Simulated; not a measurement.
# LiMgVO4 (Cmcm): V_Li, q = +1, part 2 of 2

Aim: the structure, spin and electronic states of V_Li in LiMgVO4 (Cmcm) with charge +1. The model is a cell of 56 host atoms with 1 Li taken out.

Plane-wave PAW DFT, PBEsol; relaxation and single points of a defect supercell at fixed charge in a uniform background.

So far: Starting point; Relaxing the atoms, PBEsol.

**3. Single point**

Level of this step: plane-wave PAW DFT, PBEsol; single point of a charged defect supercell on the structure relaxed with PBEsol.

Defect states can disperse in a cell of this size, so the energy is taken again at a 2×2×2 shifted mesh, on the relaxed structure. This run also reports how far each state near the gap is spread, and the spin density at the nuclei.

The sampling is now a 2×2×2 shifted mesh.

File qp1_M2.point/input.yaml:

```yaml
crystal:
  checkpoint: "../qp1_M2.relax.run"
  host: checkpoint
total_charge: 1
basis:
  ecutwfc: 420
  xc_grid: 2
hamiltonian:
  xc: pbesol
kpoints:
  mp_grid: { grid: [2, 2, 2], shift: [0.5, 0.5, 0.5] }
magnetization:
  spin_polarized: true
  initial_magnetization: 2
  spin_locking: { lock_magnetization: hard }
scf:
  occupations: { method: fermi_dirac, width: 0.01 }
  max_iter: 80
output:
  forces: true
  eigenvalues: true
  charged_corrections:
    epsilon: [3.63, 3.69, 3.6]
    static_epsilon: [12.15, 8.58, 7.38]
    defect_position: [0.543823, 0.706177, 0.293823]
  eigenstates: { localisation: true }
  populations: true
  efg: {}
checkpoint:
  read: "../qp1_M2.relax.run"
  write: "../qp1_M2.point.run"
  compress: false
  write_wavefunctions: false
  write_every: 100000
```

On the command line:

```sh
$ dft run input.yaml --threads 4 --pin off --max-ram 7536MiB --backend cpu --events-out ev --progress --plain --runs-dir out
```

Numbers of over 12 decimals in the logs are rounded to 6 here.

What it wrote:

```text
[...]
crystal.checkpoint: the structure is that of <dir>, a `relax` run, at its step 9: its result, under pbesol at a charge of 1 e; 55 atoms read, 0 with a starting moment; crystal.structure_sha256 for this input is
[...]
Crystal: 55 atoms, lattice volume = 599.453 Å³
Basis set: ecut = 420 eV, 11639 PW (Γ), exchange–correlation on 144×120×144 points (8 copies of the dense FFT grid, shifted against one another)
Bands: 254, of which v1, the nominal top of the filled ones, is band 198 counted from 1 (197 counted from 0)
Symmetry: 1 space group operations
[...]
k-points: 4 of 8 (time reversal used)
[...]
Stability of the state it starts from, as read at its close in the collinear treatment: not read negative (Ritz values of 1 − χ₀K, real part plus size of imaginary part, from 0.93 to 1.1, by its mixing steps under no symmetry); [...]
Starting moments: Σ|m| = 2 μB on 55 of 55 sites; this step starts from the density that it was given
[...]
iter 1 solved again at ethr=7.20e-5 eV; its pass at ethr=3.10e-3 eV (dr2=2.85e-1 eV) is discarded
[...]
SCF iter  19: F=-57808.193004 eV  HF=-57808.193004 eV  |F-HF|=2.84e-10  |Δ(HF+E_count)|=  4.44e-10  Δρ=4.02e-7 (↑1.63e-7 ↓4.02e-7)  dr2=1.33e-9  dr2_m=2.37e-10  M=2.000 μB ∫|m|=2.484 μB  ethr=1.92e-12  ⟨swp⟩=2.0  Hψ=3620  notcnv=0
SCF 1 converged in 19 iterations: F = -57808.193004 eV  dr2 = 1.33e-9
[...]
SCF converged after 19 iterations
[...]
Magnetization: 2.0000 μB (199.0000 up, 197.0000 down)
Absolute magnetization: 2.4855 μB (∫|ρ↑−ρ↓|, with the PAW one-centre terms)
[...]
Per-site moments (μB) at R_I (Å): [(-0.000289882, 0.788781), (-0.000375162, 0.793191), (-0.000395522, 0.793411), [... 52 left out ...]
Free energy (F): -57808.193004 eV
[...]
Internal energy: -57808.186367 eV  (E = F + TS)
E sigma→0 (E₀):  -57808.189685 eV
Entropy (-TS):   -0.006636 eV (-0.121 meV/atom)
Fermi energy:    4.898620 (↑ 6.696057, ↓ 4.898620) eV
[...]
--- Forces (eV/Å), atoms counted from 1 ---
  atom   1  Li     0.00336198    -0.00500478    -0.00179222
  atom   2  Li     0.00038018    -0.00112455    -0.02431455
  [... 14 atoms left out ...]
  atom  17  V      0.02442195    -0.00470164    -0.08023339
  atom  18  V      0.00661622    -0.01405359    -0.01739755
  [... 3 atoms left out ...]
  atom  22  V     -0.03866859     0.15197894    -0.02806729
  [... 1 atom left out ...]
  atom  24  O     -0.01292562    -0.01055136     0.04550605
  [... 3 atoms left out ...]
  atom  28  O      0.01328952     0.03324399     0.00420012
  [... 1 atom left out ...]
  atom  30  O     -0.03561300    -0.02253542     0.01965917
  [... 10 atoms left out ...]
  atom  41  O      0.00073991     0.04493222    -0.04969364
  [... 8 atoms left out ...]
  atom  50  O     -0.00889554     0.03454051     0.00027904
  atom  51  O      0.06570044    -0.02292961    -0.01326349
  [... 2 atoms left out ...]
  atom  54  O     -0.01303882     0.00298505     0.02146986
  [... 1 atom left out ...]
  max |Σ_I F_I| component: 1.70e-5 eV/Å
--- PAW observables at the nuclei: V_zz in 10²¹ V/m², potentials from the cell's mean, atoms counted from 1 ---
  [... 32 lines on atoms farther from the defect left out ...]
  atom  17  V  V_zz =    +2.636060   η = 0.9269   by run symmetry: allowed
            electrostatic potential = -2686.481166 V   contact ρ = 65857.831384 e/Å³   contact ρ_s (e/Å³): all electrons -0.043318, valence -0.091247
  atom  18  V  V_zz =    +2.657961   η = 0.8424   by run symmetry: allowed
[...]
atom  22  V  V_zz =    -2.143871   η = 0.5959   by run symmetry: allowed
[...]
atom  24  O  V_zz =    +3.366287   η = 0.5954   by run symmetry: allowed
[...]
atom  28  O  V_zz =    +2.157205   η = 0.0289   by run symmetry: allowed
[...]
atom  30  O  V_zz =    -2.199711   η = 0.3501   by run symmetry: allowed
[...]
atom  41  O  V_zz =    -1.923892   η = 0.7085   by run symmetry: allowed
[...]
atom  50  O  V_zz =    +2.152676   η = 0.0624   by run symmetry: allowed
[...]
atom  51  O  V_zz =    -2.123166   η = 0.3483   by run symmetry: allowed
[...]
atom  54  O  V_zz =    +3.702864   η = 0.5544   by run symmetry: allowed
[...]
F Makov-Payne    = n/a  (the rows are of the electrons' constant alone; dft place-levels tells what screens the charge)
[...]
--- Band table (eV; the first three rows and the last of 8) ---
[...]
[... further k-points left out ...]
--- Löwdin populations: 55 sites ---
  site symbol       q [e]    m [muB]
     0     Li      2.2864    -0.0018
     1     Li      2.2869    -0.0014
  [... 14 atoms left out ...]
    16      V     11.6839    -0.0356
    17      V     11.6840    -0.0360
  [... 3 atoms left out ...]
    21      V     11.6567    -0.0623
  [... 1 atom left out ...]
    23      O      6.6213     0.1366
  [... 3 atoms left out ...]
    27      O      6.8648     0.0259
  [... 1 atom left out ...]
    29      O      6.7910     0.1547
  [... 10 atoms left out ...]
    40      O      6.7249     0.1037
  [... 8 atoms left out ...]
    49      O      6.8660     0.0265
    50      O      6.7907     0.1540
  [... 2 atoms left out ...]
    53      O      6.6206     0.1523
  [... 1 atom left out ...]
  spilling = 0.005160 (of n_electrons = 396.000000)
```

Run time: 2.6 min. Hardware: 4 threads of Arm Neoverse V1, shared host; peak memory 3.3 GiB; 9.7 min of CPU time.

Under PBEsol at a 2×2×2 shifted mesh the largest force component on this structure is 0.15 eV/Å, so it isn't at rest in these settings.

States next to the filling edge at the first k-point, on the run's own zero (eigenstates.tsv). The participation number counts the atoms that a state is spread over, of 55; bands count from 0.

```tsv
spin	band	energy (eV)	occupation	participation	largest share on	share
down	190	4.567	1.00	22.1	O54	0.13
down	191	4.587	1.00	21.9	O24	0.10
down	192	4.600	1.00	22.8	O27	0.10
down	193	4.643	1.00	25.0	O37	0.08
down	194	4.662	1.00	20.2	O24	0.12
down	195	4.820	1.00	22.4	O55	0.09
down	196	4.915	0.16	11.8	O51	0.18
down	197	4.984	0.00	32.5	O54	0.06
down	198	5.058	0.00	23.0	O24	0.08
down	199	8.562	0.00	9.7	V23	0.21
down	200	8.673	0.00	13.2	V23	0.14
up	193	4.488	1.00	14.6	O24	0.16
up	194	4.540	1.00	16.6	O24	0.14
up	195	4.595	1.00	25.1	O54	0.07
up	196	4.728	1.00	27.2	O51	0.06
up	197	4.785	1.00	21.3	O55	0.09
up	198	4.828	1.00	18.8	O40	0.10
up	199	8.566	0.00	9.5	V23	0.21
up	200	8.658	0.00	12.4	V23	0.16
up	201	8.682	0.00	6.1	V20	0.29
up	202	8.700	0.00	12.6	V21	0.16
up	203	8.734	0.00	8.1	V20	0.25
```

Valence electrons by atom (Löwdin), nearest atoms first, with the excess over far atoms of the same element, which can also hold differences between inequivalent host sites (the log counts sites from 0):

```tsv
atom	distance from the centre (Å)	electrons	excess
O54	1.97	6.621	-0.186
O24	2.00	6.621	-0.185
O51	2.18	6.791	-0.016
O30	2.20	6.791	-0.015
V22	2.60	11.657	-0.024
V18	3.11	11.684	0.004
O28	3.11	6.865	0.059
V17	3.12	11.684	0.004
```

The largest moments in the atoms' spheres: O30 0.12, O51 0.12, O54 0.11, O24 0.10, O36 0.09, O38 0.09 μB.

Contact couplings A = (2/3) μ0 ge μB gN μN ρs / (2S h), for each element's most abundant magnetic isotope:

```tsv
atom	isotope	distance from the centre (Å)	contact spin density (e/Å³)	A (MHz)
V22	51V	2.60	-0.0978	-8.5
V17	51V	3.12	-0.0433	-3.8
V18	51V	3.11	-0.0432	-3.8
V20	51V	3.23	-0.0345	-3.0
V23	51V	3.24	-0.0319	-2.8
V21	51V	5.95	-0.0318	-2.8
O51	17O	2.18	0.0586	-2.6
O30	17O	2.20	0.0573	-2.6
O38	17O	3.86	0.0390	-1.8
O54	17O	1.97	0.0388	-1.7
```

From the caveats of place-levels on the PBEsol run of this state at a 2×2×2 shifted mesh, each cut to its opening words:

- charge +1 (2 μB): it parts from the run at its places by a charge that spreads by about 2.8 Å along one vector (1.3 Å or more is wide), by its potential at epsilon [3.63, 3.69, [...]
- charge +1 (2 μB): a band-filling correction moves a carrier to the host's band edge, which changes its energy by -0.328 eV
- charge +1 (2 μB): its displacements don't fall off away from the defect: farther atoms stand 0.034 Å off the host's places

**4. Summary of results**

- charge: +1
- total moment: 2.00 μB, locked in the input
- energy gained in the first finished relaxation of this state as set up: 1.40 eV, from the randomly displaced start
- largest displacement from the ideal sites: 0.11 Å
- atoms nearest to the centre: O 1.97, O 2.00, O 2.18, O 2.20, V 2.60, V 3.11, O 3.11, V 3.12, O 3.12 Å
- states at the filling edge: filled in part
- largest moment in an atom's sphere: 0.12 μB on O30; 2 others come within a tenth of that

What this shows: At charge +1 the cell relaxes by 1.40 eV from its start (a figure that depends in part on that start) in its first finished relaxation; after the last one (PBEsol) atoms stand up to 0.11 Å from the ideal sites. place-levels (PBEsol) holds charge +1 at 2 μB (lowest) and 0 μB (0.04 eV over the lowest), and puts (+1/0) at 0.00 eV (with band filling) above the valence top, with a gap of 3.41 eV. The energy fell by 1.399 eV from the randomly displaced start; against the sites as typed, O30 ends farthest off, by 0.11 Å, once the mean shift is taken out. Against a neutral run at the same places, place-levels reads the difference in charge as wide (2.83 Å where it is widest against the cell, wide from 1.30 Å); the carrier so read can be that of either run. Under PBEsol at a 2×2×2 shifted mesh, some levels at the filling edge are filled in part, under a smearing of 0.01 eV. Under PBEsol at a 2×2×2 shifted mesh, the place-levels run that reads this state adds a band-filling term of -0.33 eV, which it does where it finds carriers beyond a band edge of the host. Under PBEsol the spin or a carrier reads as spread out; as far as it is, those hyperfine couplings shrink as the cell grows and aren't those of a centre alone. What this leaves open: the images are only 8.4 Å apart; PBEsol makes the gap too small and tends to spread out bound carriers; force components of up to 0.15 eV/Å remain in a run at the final settings.

[Logs are printed without paths, hosts, clocks, repeated set-up lines and the standing remarks that a program may print on its own settings, such as how far it seeks lower states.]

[Hosts, paths, dates, database ids (printed as entryN), source tags and the programs' standing remarks are cut or masked in the printed files.]

[A defect's name tells the site on which it was built; relaxed atoms can leave that site.]

[For some hosts the program warned that the k-mesh of the response run may be too coarse for force constants and the static dielectric constant; such warnings are not shown here.]
